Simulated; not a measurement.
# Sb_Zn in ZnS (F-43m), charge +1

One charge state (+1) of a substitutional impurity in ZnS (F-43m), run in a cell of 54 host atoms with 1 Zn taken out and 1 Sb put in.

Program: an electronic-structure code. Level of theory: plane-wave PAW DFT, r2SCAN; relaxation and single points of a defect supercell at fixed charge in a uniform background. Results are calculated unless marked as measured.

### Step 1. Set-up

The cell holds 54 atoms: 26 Zn, 27 S and 1 Sb. Its edges and angles: a = 11.435 Å, b = 11.435 Å, c = 11.435 Å, α = 60.0°, β = 60.0°, γ = 60.0°. It derives from ZnS (space group F-43m). Nearest the centre at fractional (0.667, 0.333, 0.667): Sb47 at 0.00 Å, S22 at 2.33 Å, S40 at 2.33 Å, S24 at 2.33 Å, S28 at 2.33 Å, Zn43 at 3.81 Å, Zn35 at 3.81 Å, Zn11 at 3.81 Å. The cell carries charge +1.

Known beforehand: the electronic dielectric constant, 6.09, and the static one, 9.21, computed on the host (DFPT, PBEsol, on the r2SCAN cell), and a cell off the functional's own equilibrium shifts the ionic part.

The cell's shortest repeat is 11.4 Å.

### Step 2. Geometry, r2SCAN

Each atom starts 0.05 Å or so off its site in a random direction: a symmetric start keeps its symmetry, and would miss off-centre moves and Jahn–Teller distortions. Forces are taken at one point at (¼, ¼, ¼). The cell holds 1 electron fewer than the neutral one, with a uniform background that keeps it neutral on the whole.

The input, qp1.relax/input.yaml:

```yaml
crystal:
  lattice:
    - [0.0, 8.08548368, 8.08548368]
    - [8.08548368, 0.0, 8.08548368]
    - [8.08548368, 8.08548368, 0.0]
  atoms:
    - { symbol: Zn, position: [0.0, 0.0, 0.0] }
    - { symbol: S, position: [0.25, 0.25, 0.25] }
    - { symbol: Zn, position: [0.0, 0.0, 0.33333333] }
    - { symbol: S, position: [0.25, 0.25, 0.58333333] }
    - { symbol: Zn, position: [0.0, 0.0, 0.66666667] }
    - { symbol: S, position: [0.25, 0.25, 0.91666667] }
    - { symbol: Zn, position: [0.0, 0.33333333, 0.0] }
    - { symbol: S, position: [0.25, 0.58333333, 0.25] }
    - { symbol: Zn, position: [0.0, 0.33333333, 0.33333333] }
    - { symbol: S, position: [0.25, 0.58333333, 0.58333333] }
    - { symbol: Zn, position: [0.0, 0.33333333, 0.66666667] }
    - { symbol: S, position: [0.25, 0.58333333, 0.91666667] }
    - { symbol: Zn, position: [0.0, 0.66666667, 0.0] }
    - { symbol: S, position: [0.25, 0.91666667, 0.25] }
    - { symbol: Zn, position: [0.0, 0.66666667, 0.33333333] }
    - { symbol: S, position: [0.25, 0.91666667, 0.58333333] }
    - { symbol: Zn, position: [0.0, 0.66666667, 0.66666667] }
    - { symbol: S, position: [0.25, 0.91666667, 0.91666667] }
    - { symbol: Zn, position: [0.33333333, 0.0, 0.0] }
    - { symbol: S, position: [0.58333333, 0.25, 0.25] }
    - { symbol: Zn, position: [0.33333333, 0.0, 0.33333333] }
    - { symbol: S, position: [0.58333333, 0.25, 0.58333333] }
    - { symbol: Zn, position: [0.33333333, 0.0, 0.66666667] }
    - { symbol: S, position: [0.58333333, 0.25, 0.91666667] }
    - { symbol: Zn, position: [0.33333333, 0.33333333, 0.0] }
    - { symbol: S, position: [0.58333333, 0.58333333, 0.25] }
    - { symbol: Zn, position: [0.33333333, 0.33333333, 0.33333333] }
    - { symbol: S, position: [0.58333333, 0.58333333, 0.58333333] }
    - { symbol: Zn, position: [0.33333333, 0.33333333, 0.66666667] }
    - { symbol: S, position: [0.58333333, 0.58333333, 0.91666667] }
    - { symbol: Zn, position: [0.33333333, 0.66666667, 0.0] }
    - { symbol: S, position: [0.58333333, 0.91666667, 0.25] }
    - { symbol: Zn, position: [0.33333333, 0.66666667, 0.33333333] }
    - { symbol: S, position: [0.58333333, 0.91666667, 0.58333333] }
    - { symbol: Zn, position: [0.33333333, 0.66666667, 0.66666667] }
    - { symbol: S, position: [0.58333333, 0.91666667, 0.91666667] }
    - { symbol: Zn, position: [0.66666667, 0.0, 0.0] }
    - { symbol: S, position: [0.91666667, 0.25, 0.25] }
    - { symbol: Zn, position: [0.66666667, 0.0, 0.33333333] }
    - { symbol: S, position: [0.91666667, 0.25, 0.58333333] }
    - { symbol: Zn, position: [0.66666667, 0.0, 0.66666667] }
    - { symbol: S, position: [0.91666667, 0.25, 0.91666667] }
    - { symbol: Zn, position: [0.66666667, 0.33333333, 0.0] }
    - { symbol: S, position: [0.91666667, 0.58333333, 0.25] }
    - { symbol: Zn, position: [0.66666667, 0.33333333, 0.33333333] }
    - { symbol: S, position: [0.91666667, 0.58333333, 0.58333333] }
    - { symbol: Sb, position: [0.66666667, 0.33333333, 0.66666667] }
    - { symbol: S, position: [0.91666667, 0.58333333, 0.91666667] }
    - { symbol: Zn, position: [0.66666667, 0.66666667, 0.0] }
    - { symbol: S, position: [0.91666667, 0.91666667, 0.25] }
    - { symbol: Zn, position: [0.66666667, 0.66666667, 0.33333333] }
    - { symbol: S, position: [0.91666667, 0.91666667, 0.58333333] }
    - { symbol: Zn, position: [0.66666667, 0.66666667, 0.66666667] }
    - { symbol: S, position: [0.91666667, 0.91666667, 0.91666667] }
  host:
    repeats: [3, 3, 3]
    atoms:
      - { symbol: Zn, position: [0.0, 0.0, 0.0] }
      - { symbol: S, position: [0.75, 0.75, 0.75] }
total_charge: 1
basis:
  ecutwfc: 500
  xc_grid: 2
hamiltonian:
  xc: r2scan
  pseudopotentials: { kind: paw, paw: { folder: soft_1 } }
kpoints:
  mp_grid: { grid: [1, 1, 1], shift: [0.25, 0.25, 0.25] }
scf:
  occupations: { method: fixed }
  max_iter: 80
output:
  forces: true
  charged_corrections:
    epsilon: 6.09
    static_epsilon: 9.21
    defect_position: [0.666667, 0.333333, 0.666667]
relax:
  f_tol: 0.02
  max_steps: 80
  random_displacement: { amplitude: 0.05, seed: 192 }
checkpoint:
  write: "../qp1.relax.run"
  compress: false
  write_wavefunctions: true
  write_every: 100000
```

Started as:

```
> dft run input.yaml --threads 4 --pin off --max-ram 15073MiB --backend cpu --events-out ev --progress --plain --runs-dir out
```

Numbers of over 12 decimals in the logs are rounded to 6 here.

Output:

```text
[... repeated set-up lines and file paths are left out, and long positions are rounded to six places ...]
Engine: dft, aarch64-unknown-linux-gnu
Pseudopotentials: kind: paw
Pseudopotential: Zn, paw, valence charge 12, recommended cutoff 500 eV (meta_gga), soft_1/Zn.paw
Pseudopotential: S, paw, valence charge 6, recommended cutoff 500 eV (meta_gga), soft_1/S.paw
Pseudopotential: Sb, paw, valence charge 15, recommended cutoff 500 eV (meta_gga), soft_1/Sb.paw
Functional definition: r2SCAN
  parameter k0 = 0.174
  parameter k1 = 0.065
  parameter a1 = 4.9479
  exchange = r2scan_x(k0 = k0, k1 = k1, a1 = a1)
  correlation = r2scan_c
Crystal: 54 atoms, lattice volume = 1057.178 Å³
Basis set: ecut = 500 eV, 26813 PW (Γ), exchange–correlation on 180×180×180 points (8 copies of the dense FFT grid, shifted against one another)
Bands: 298, of which v1, the nominal top of the filled ones, is band 244 counted from 1 (243 counted from 0)
Symmetry: 1 space group operations
k-points: 1
Non-local potential: Zn, projectors of the file, l = 0: 2, l = 1: 2, l = 2: 3, l = 3: 1
Non-local potential: S, projectors of the file, l = 0: 2, l = 1: 2, l = 2: 1
Non-local potential: Sb, projectors of the file, l = 0: 2, l = 1: 2, l = 2: 2, l = 3: 1
PAW form: soft (Blöchl's): semilocal exchange-correlation on the pseudo side does not see the compensation charge
PAW frozen core: Zn, regenerated for the run's functional (the file was generated under x = pbe(κ = 0.804, μ = 0.219515), c = pbe(β = 0.066725))
PAW frozen core: S, regenerated for the run's functional (the file was generated under x = pbe(κ = 0.804, μ = 0.219515), c = pbe(β = 0.066725))
PAW frozen core: Sb, regenerated for the run's functional (the file was generated under x = pbe(κ = 0.804, μ = 0.219515), c = pbe(β = 0.066725))
PAW one-centre angular grid: Zn, 590 points (default); XC on 160 Gauss nodes
PAW one-centre angular grid: S, 302 points (default); XC on 160 Gauss nodes
PAW one-centre angular grid: Sb, 590 points (default); XC on 160 Gauss nodes
Initial density: superposition of atomic densities (chi_scale 0.1, normalization cell, long waves kept (reshape's long-wave potential 0.14 eV rms))
Initial wavefunctions: pseudopotential atomic-orbital guess
Functional: x = r2scan, c = r2scan; τ floored in thin density (d = 2e-4 eV/Å³)
SCF iter   1: F=—  HF=-117479.683291 eV  |F-HF|=—  |Δ(HF+E_count)|=         —  Δρ=6.20e-2  dr2=2.71e1  dr2_τ=4.15e-1  ethr=3.10e-3  ⟨swp⟩=5.0  Hψ=1086  notcnv=0  defer=49
preconditioner: auto → Resta (q_TF=auto, 2.398 Å⁻¹)  ε∞=5.3  [insulator: Δε(μ)=0.760 eV  Ē_g=12.044 eV  n_scr=258 (ndim 8)  ℏωp=25.0 eV  f_vac=0.000  ε∞_Penn≈5.3]
SCF iter   2: F=—  HF=-117475.239128 eV  |F-HF|=—  |Δ(HF+E_count)|=    4.44e0  Δρ=1.88e-2  dr2=4.03e0  dr2_τ=6.19e-2  ethr=3.10e-3  ⟨swp⟩=3.0  Hψ=544  notcnv=0  defer=50
SCF iter   3: F=—  HF=-117475.094657 eV  |F-HF|=—  |Δ(HF+E_count)|=   1.44e-1  Δρ=1.39e-2  dr2=1.61e0  dr2_τ=1.58e-2  ethr=8.26e-4  ⟨swp⟩=3.0  Hψ=542  notcnv=0  defer=52
SCF iter   4: F=—  HF=-117475.007352 eV  |F-HF|=—  |Δ(HF+E_count)|=   8.73e-2  Δρ=4.69e-3  dr2=1.59e-1  dr2_τ=1.95e-3  ethr=3.29e-4  ⟨swp⟩=3.0  Hψ=465  notcnv=0  defer=52
SCF iter   5: F=—  HF=-117475.046513 eV  |F-HF|=—  |Δ(HF+E_count)|=   3.92e-2  Δρ=9.96e-4  dr2=1.14e-2  dr2_τ=7.48e-4  ethr=3.25e-5  ⟨swp⟩=3.0  Hψ=569  notcnv=0  defer=52
SCF iter   6: F=—  HF=-117475.046709 eV  |F-HF|=—  |Δ(HF+E_count)|=   1.96e-4  Δρ=5.93e-4  dr2=2.19e-3  dr2_τ=3.06e-5  ethr=2.35e-6  ⟨swp⟩=3.0  Hψ=496  notcnv=0  defer=52
SCF iter   7: F=—  HF=-117475.048424 eV  |F-HF|=—  |Δ(HF+E_count)|=   1.71e-3  Δρ=4.33e-4  dr2=1.13e-3  dr2_τ=1.08e-5  ethr=4.48e-7  ⟨swp⟩=2.0  Hψ=462  notcnv=0  defer=52
SCF iter   8: F=—  HF=-117475.048059 eV  |F-HF|=—  |Δ(HF+E_count)|=   3.64e-4  Δρ=9.56e-5  dr2=5.25e-5  dr2_τ=1.65e-6  ethr=2.31e-7  ⟨swp⟩=2.0  Hψ=460  notcnv=0  defer=52
SCF iter   9: F=-117475.048094 eV  HF=-117475.048090 eV  |F-HF|=3.63e-6  |Δ(HF+E_count)|=   3.10e-5  Δρ=3.86e-5  dr2=7.26e-6  dr2_τ=1.04e-7  ethr=2.05e-9  ⟨swp⟩=5.0  Hψ=1273  notcnv=0
SCF 1 converged in 9 iterations: F = -117475.048094 eV  dr2 = 7.26e-6
  greatest PAW one-centre occupation: 0.996 electrons in one spin orbital (limit 2), on the Sb atom at site 46 (counted from 0), in its partial waves of l = 2
relax step   1: F+E_penalty+E_count = -117475.04809406 eV  Δ(F+E_penalty+E_count) = +0.000e0 eV  max|allowed force component| = 3.301e0 eV/Å  Δτ_max = 0.0000 Å  (9 SCF iters, dr2 threshold 1.00e-5 eV, accepted)
[... the SCF cycles and remarks between the steps are left out from here to the last step ...]
relax step   2: F+E_penalty+E_count = -117477.40009393 eV  Δ(F+E_penalty+E_count) = -2.352e0 eV  max|allowed force component| = 1.178e0 eV/Å  Δτ_max = 0.1972 Å  (6 SCF iters, dr2 threshold 1.00e-4 eV, accepted)
relax step   3: F+E_penalty+E_count = -117477.95458504 eV  Δ(F+E_penalty+E_count) = -5.545e-1 eV  max|allowed force component| = 2.049e-1 eV/Å  Δτ_max = 0.1447 Å  (6 SCF iters, dr2 threshold 8.67e-5 eV, accepted)
relax step   4: F+E_penalty+E_count = -117477.98491413 eV  Δ(F+E_penalty+E_count) = -3.033e-2 eV  max|allowed force component| = 1.407e-1 eV/Å  Δτ_max = 0.0446 Å  (6 SCF iters, dr2 threshold 2.62e-6 eV, accepted)
relax step   5: F+E_penalty+E_count = -117478.02414323 eV  Δ(F+E_penalty+E_count) = -3.923e-2 eV  max|allowed force component| = 8.520e-2 eV/Å  Δτ_max = 0.1718 Å  (8 SCF iters, dr2 threshold 1.24e-6 eV, accepted)
relax step   6: F+E_penalty+E_count = -117478.04083544 eV  Δ(F+E_penalty+E_count) = -1.669e-2 eV  max|allowed force component| = 1.457e-1 eV/Å  Δτ_max = 0.1883 Å  (7 SCF iters, dr2 threshold 2.66e-6 eV, accepted)
relax step   7: F+E_penalty+E_count = -117478.05514535 eV  Δ(F+E_penalty+E_count) = -1.431e-2 eV  max|allowed force component| = 4.926e-2 eV/Å  Δτ_max = 0.0336 Å  (6 SCF iters, dr2 threshold 7.78e-6 eV, accepted)
relax step   8: F+E_penalty+E_count = -117478.05176292 eV  Δ(F+E_penalty+E_count) = +3.382e-3 eV  max|allowed force component| = 7.011e-2 eV/Å  Δτ_max = 0.0479 Å  (8 SCF iters, rejected (line search))
SCF iter   1: F=—  HF=-117478.023584 eV  |F-HF|=—  |Δ(HF+E_count)|=         —  Δρ=1.32e-3  dr2=1.33e-2  dr2_τ=4.11e-2  ethr=2.97e-5  ⟨swp⟩=8.0  Hψ=747  notcnv=0  defer=52
SCF iter   2: F=—  HF=-117478.055424 eV  |F-HF|=—  |Δ(HF+E_count)|=   3.18e-2  Δρ=7.00e-4  dr2=2.39e-3  dr2_τ=8.92e-5  ethr=2.73e-6  ⟨swp⟩=3.0  Hψ=575  notcnv=0  defer=52
SCF iter   3: F=—  HF=-117478.055991 eV  |F-HF|=—  |Δ(HF+E_count)|=   5.67e-4  Δρ=2.44e-4  dr2=3.89e-4  dr2_τ=1.16e-5  ethr=4.90e-7  ⟨swp⟩=2.0  Hψ=462  notcnv=0  defer=52
SCF iter   4: F=—  HF=-117478.056158 eV  |F-HF|=—  |Δ(HF+E_count)|=   1.67e-4  Δρ=8.04e-5  dr2=4.77e-5  dr2_τ=6.65e-7  ethr=7.97e-8  ⟨swp⟩=2.0  Hψ=491  notcnv=0  defer=50
SCF iter   5: F=—  HF=-117478.056787 eV  |F-HF|=—  |Δ(HF+E_count)|=   6.28e-4  Δρ=3.65e-5  dr2=1.26e-5  dr2_τ=1.97e-7  ethr=9.78e-9  ⟨swp⟩=2.0  Hψ=460  notcnv=0  defer=50
SCF iter   6: F=—  HF=-117478.056786 eV  |F-HF|=—  |Δ(HF+E_count)|=   3.20e-7  Δρ=1.14e-5  dr2=1.73e-6  dr2_τ=1.92e-8  ethr=2.58e-9  ⟨swp⟩=2.0  Hψ=487  notcnv=0  defer=50
SCF iter   7: F=—  HF=-117478.056787 eV  |F-HF|=—  |Δ(HF+E_count)|=   2.76e-7  Δρ=2.97e-6  dr2=1.13e-7  dr2_τ=2.26e-9  ethr=3.55e-10  ⟨swp⟩=2.0  Hψ=487  notcnv=0  defer=50
SCF iter   8: F=-117478.056787 eV  HF=-117478.056787 eV  |F-HF|=5.22e-8  |Δ(HF+E_count)|=   2.05e-8  Δρ=2.38e-6  dr2=3.48e-8  dr2_τ=3.93e-10  ethr=2.05e-11  ⟨swp⟩=5.0  Hψ=1187  notcnv=0
SCF 9 converged in 8 iterations: F = -117478.056787 eV  dr2 = 3.48e-8
relax step   9: F+E_penalty+E_count = -117478.05678654 eV  Δ(F+E_penalty+E_count) = -1.641e-3 eV  max|allowed force component| = 1.263e-2 eV/Å  Δτ_max = 0.0168 Å  (8 SCF iters, accepted)
NSCF: frozen V_eff on 1 k-points
the band table was solved once a step of the walk had ended and its energy, with any forces and stress, was formed, with the checks that follow a solve (1401 applications of the Hamiltonian). They found nothing against the state; [...]
iter 1 solved again at ethr=7.19e-12 eV; its pass at ethr=3.10e-3 eV (dr2=3.51e-8 eV) is discarded
SCF iter   1: F=—  HF=-117478.056787 eV  |F-HF|=—  |Δ(HF+E_count)|=         —  Δρ=2.38e-6  dr2=3.48e-8  dr2_τ=3.92e-10  ethr=7.19e-12  ⟨swp⟩=1.0  Hψ=828  notcnv=0
SCF iter   2: F=-117478.056787 eV  HF=-117478.056787 eV  |F-HF|=5.66e-9  |Δ(HF+E_count)|=   1.35e-8  Δρ=9.06e-7  dr2=7.09e-9  dr2_τ=1.80e-10  ethr=7.12e-12  ⟨swp⟩=4.0  Hψ=995  notcnv=0
SCF 10 converged in 2 iterations: F = -117478.056787 eV  dr2 = 7.09e-9
NSCF: frozen V_eff on 1 k-points
the band table was solved once a step of the walk had ended and its energy, with any forces and stress, was formed, with the checks that follow a solve (918 applications of the Hamiltonian). They found nothing against the state; [...]
SCF converged after 2 iterations
Free energy (F): -117478.056787 eV
Harris-Foulkes:  -117478.056787 eV  (|F-HF|=5.66e-9)
Internal energy: -117478.056787 eV  (E = F + TS)
E sigma→0 (E₀):  -117478.056787 eV
Fermi energy:    6.042300 eV
--- Per-component energies (eV) ---
  E_band       = -177.038487
  E_kinetic    = 6819.278212
  E_local      = -60669.859862  (includes V_loc(G=0)·N_el)
  E_nonlocal   = 22798.859646
  E_hartree    = 23248.088768
  E_xc         = -4174.114810
  E_vxc        = -3831.816008  (∫ρ·V_xc dr)
  E_paw        = -71045.450139  (= ΣΔE_a)
  E_vpaw       = -11976.314753  (= ΣTr[D̂ρ^β])
  E_aug_tail   = 0.001905  (compensation charges beyond the density's cutoff)
  E_vtau       = 186.625829  (kinetic-family band-sum trace: ∫τ·v_τ [+ j·A + Jᵃ·Aᵃ] dr)
  E_ewald      = -34447.654825
  E_core_change = -7.205683  (= ΣΔE_core)
  E_smearing   = -0.000000  (= −TS)
  E_closure    = 0.000000  (closes the sum)
  E_deformation_potential = 12.122190  (in the stress; not in F)
  Σ components = -117478.056787   (vs F -117478.056787, Δ=0.00e0)
--- Forces (eV/Å), atoms counted from 1 ---
  atom   1  Zn     0.00163193    -0.00315891     0.00283260
  atom   2  S      0.00141410    -0.00276531    -0.00268257
  [... 8 atoms left out ...]
  atom  11  Zn     0.00076505     0.00209787     0.00372146
  [... 10 atoms left out ...]
  atom  22  S     -0.00101925    -0.00090762    -0.00019911
  [... 1 atom left out ...]
  atom  24  S      0.00138346     0.00032969     0.00006904
  atom  25  Zn    -0.00476557     0.00007654     0.00217067
  [... 2 atoms left out ...]
  atom  28  S      0.00132825    -0.00019812     0.00226340
  [... 6 atoms left out ...]
  atom  35  Zn    -0.00346850    -0.00124481    -0.00346304
  [... 4 atoms left out ...]
  atom  40  S     -0.00179247     0.00094578     0.00388902
  [... 2 atoms left out ...]
  atom  43  Zn     0.00181653     0.00203658     0.00059068
  [... 3 atoms left out ...]
  atom  47  Sb    -0.00675296    -0.00515410    -0.01264444
  [... 5 atoms left out ...]
  atom  53  Zn     0.00471365     0.00247662     0.00426262
  [... 1 atom left out ...]
  max |Σ_I F_I| component: 3.59e-4 eV/Å
--- Charged-cell corrections in eV (Makov–Payne, q = +1.000 e, ε = 9.210) ---
  F (periodic)     = -117478.056787  (uncorrected; the corrections below are reported, never added to it)
  E_corr1          = +0.221642  (monopole, q²α_M/2εL)
  F Makov-Payne    = -117477.835144  (F + E_corr1; no measured alignment; for a localised charge, not one spread in a band: unchecked)
  no potential alignment in this run, which stands beside a crystal: run the host's input off dft write-host-input, and read the two finished runs by dft place-levels (neither reads a slab, a wire or a sheet, whose cell leaves a vacuum)
--- Band table (eV) ---
  k-point 0: bands = ["-23.9806", "-23.9805", "-23.9676", "-23.9537", [... 290 left out ...] "12.9514", "12.9600", "12.9970", "13.1337"]
--- Relaxed structure (9 steps of the walk, 8 accepted, 0 SCFs on fresh bases) ---
  F+E_penalty+E_count = -117478.05678654 eV   max|allowed force component| = 1.263e-2 eV/Å
  atoms:
    - { symbol: Zn, position: [-0.001483, -0.003022, -8.898562726011383e-5] }
    - { symbol: S, position: [0.252009, 0.248778, 0.253352] }
    [... 8 atoms left out ...]
    - { symbol: Zn, position: [0.009608, 0.330285, 0.664475] }
    [... 10 atoms left out ...]
    - { symbol: S, position: [0.590326, 0.257660, 0.591602] }
    [... 1 atom left out ...]
    - { symbol: S, position: [0.565421, 0.232714, 0.955065] }
    - { symbol: Zn, position: [0.318383, 0.333980, 0.008003] }
    [... 2 atoms left out ...]
    - { symbol: S, position: [0.565259, 0.621291, 0.566658] }
    [... 6 atoms left out ...]
    - { symbol: Zn, position: [0.318375, 0.674046, 0.667967] }
    [... 4 atoms left out ...]
    - { symbol: S, position: [0.953762, 0.232564, 0.566896] }
    [... 2 atoms left out ...]
    - { symbol: Zn, position: [0.663089, 0.330358, 0.010923] }
    [... 3 atoms left out ...]
    - { symbol: Sb, position: [0.681082, 0.348551, 0.682362] }
    [... 5 atoms left out ...]
    - { symbol: Zn, position: [0.663041, 0.676889, 0.664342] }
    [... 1 atom left out ...]
```

Run time: 4.5 min. Hardware: 4 threads of Arm Neoverse V1, shared host; peak memory 3 GiB.

The steps of the relaxation:

```
step  energy less that of the first step (eV)  largest force component (eV/Å)
   1                                   0.0000                          3.3009
   2                                  -2.3520                          1.1776
   3                                  -2.9065                          0.2049
   4                                  -2.9368                          0.1407
   5                                  -2.9760                          0.0852
   6                                  -2.9927                          0.1457
   7                                  -3.0071                          0.0493
   8                                  -3.0037                          0.0701
   9                                  -3.0087                          0.0126
```

Relaxation step 8 was tried and not accepted.

The atoms that moved most (Å, from the sites as typed, ahead of the random displacement, the mean shift of all atoms taken out):

```
atom      dx      dy      dz  length
Sb47   0.245   0.243   0.245   0.423
 S28   0.167  -0.281   0.166   0.367
 S40  -0.279   0.167   0.164   0.364
 S24   0.165   0.165  -0.279   0.364
 S22   0.124   0.123   0.124   0.214
 Zn5  -0.110   0.065  -0.057   0.140
Zn35   0.065  -0.111  -0.056   0.140
Zn25   0.065  -0.056  -0.110   0.140
```

The largest force component ends at 0.0126 eV/Å, within the tolerance of 0.02 eV/Å. The energy fell by 3.01 eV, counted from the randomly displaced start.

Neighbours of Sb47 at the end:

```
atom  distance (Å)
 S22         2.543
 S40         2.593
 S24         2.593
 S28         2.594
Zn53         3.560
Zn11         3.562
Zn43         3.562
 Zn9         3.962
Zn51         3.963
Zn35         3.964
Zn25         3.965
Zn37         3.966
 Zn5         3.966
```

(Continued in part 2 of 2.)

[Logs are printed without paths, hosts, clocks, repeated set-up lines and the standing remarks that a program may print on its own settings, such as how far it seeks lower states.]

[Hosts, paths, dates, database ids (printed as entryN), source tags and the programs' standing remarks are cut or masked in the printed files.]

[A defect's name tells the site on which it was built; relaxed atoms can leave that site.]

[For some hosts the program warned that the k-mesh of the response run may be too coarse for force constants and the static dielectric constant; such warnings are not shown here.]
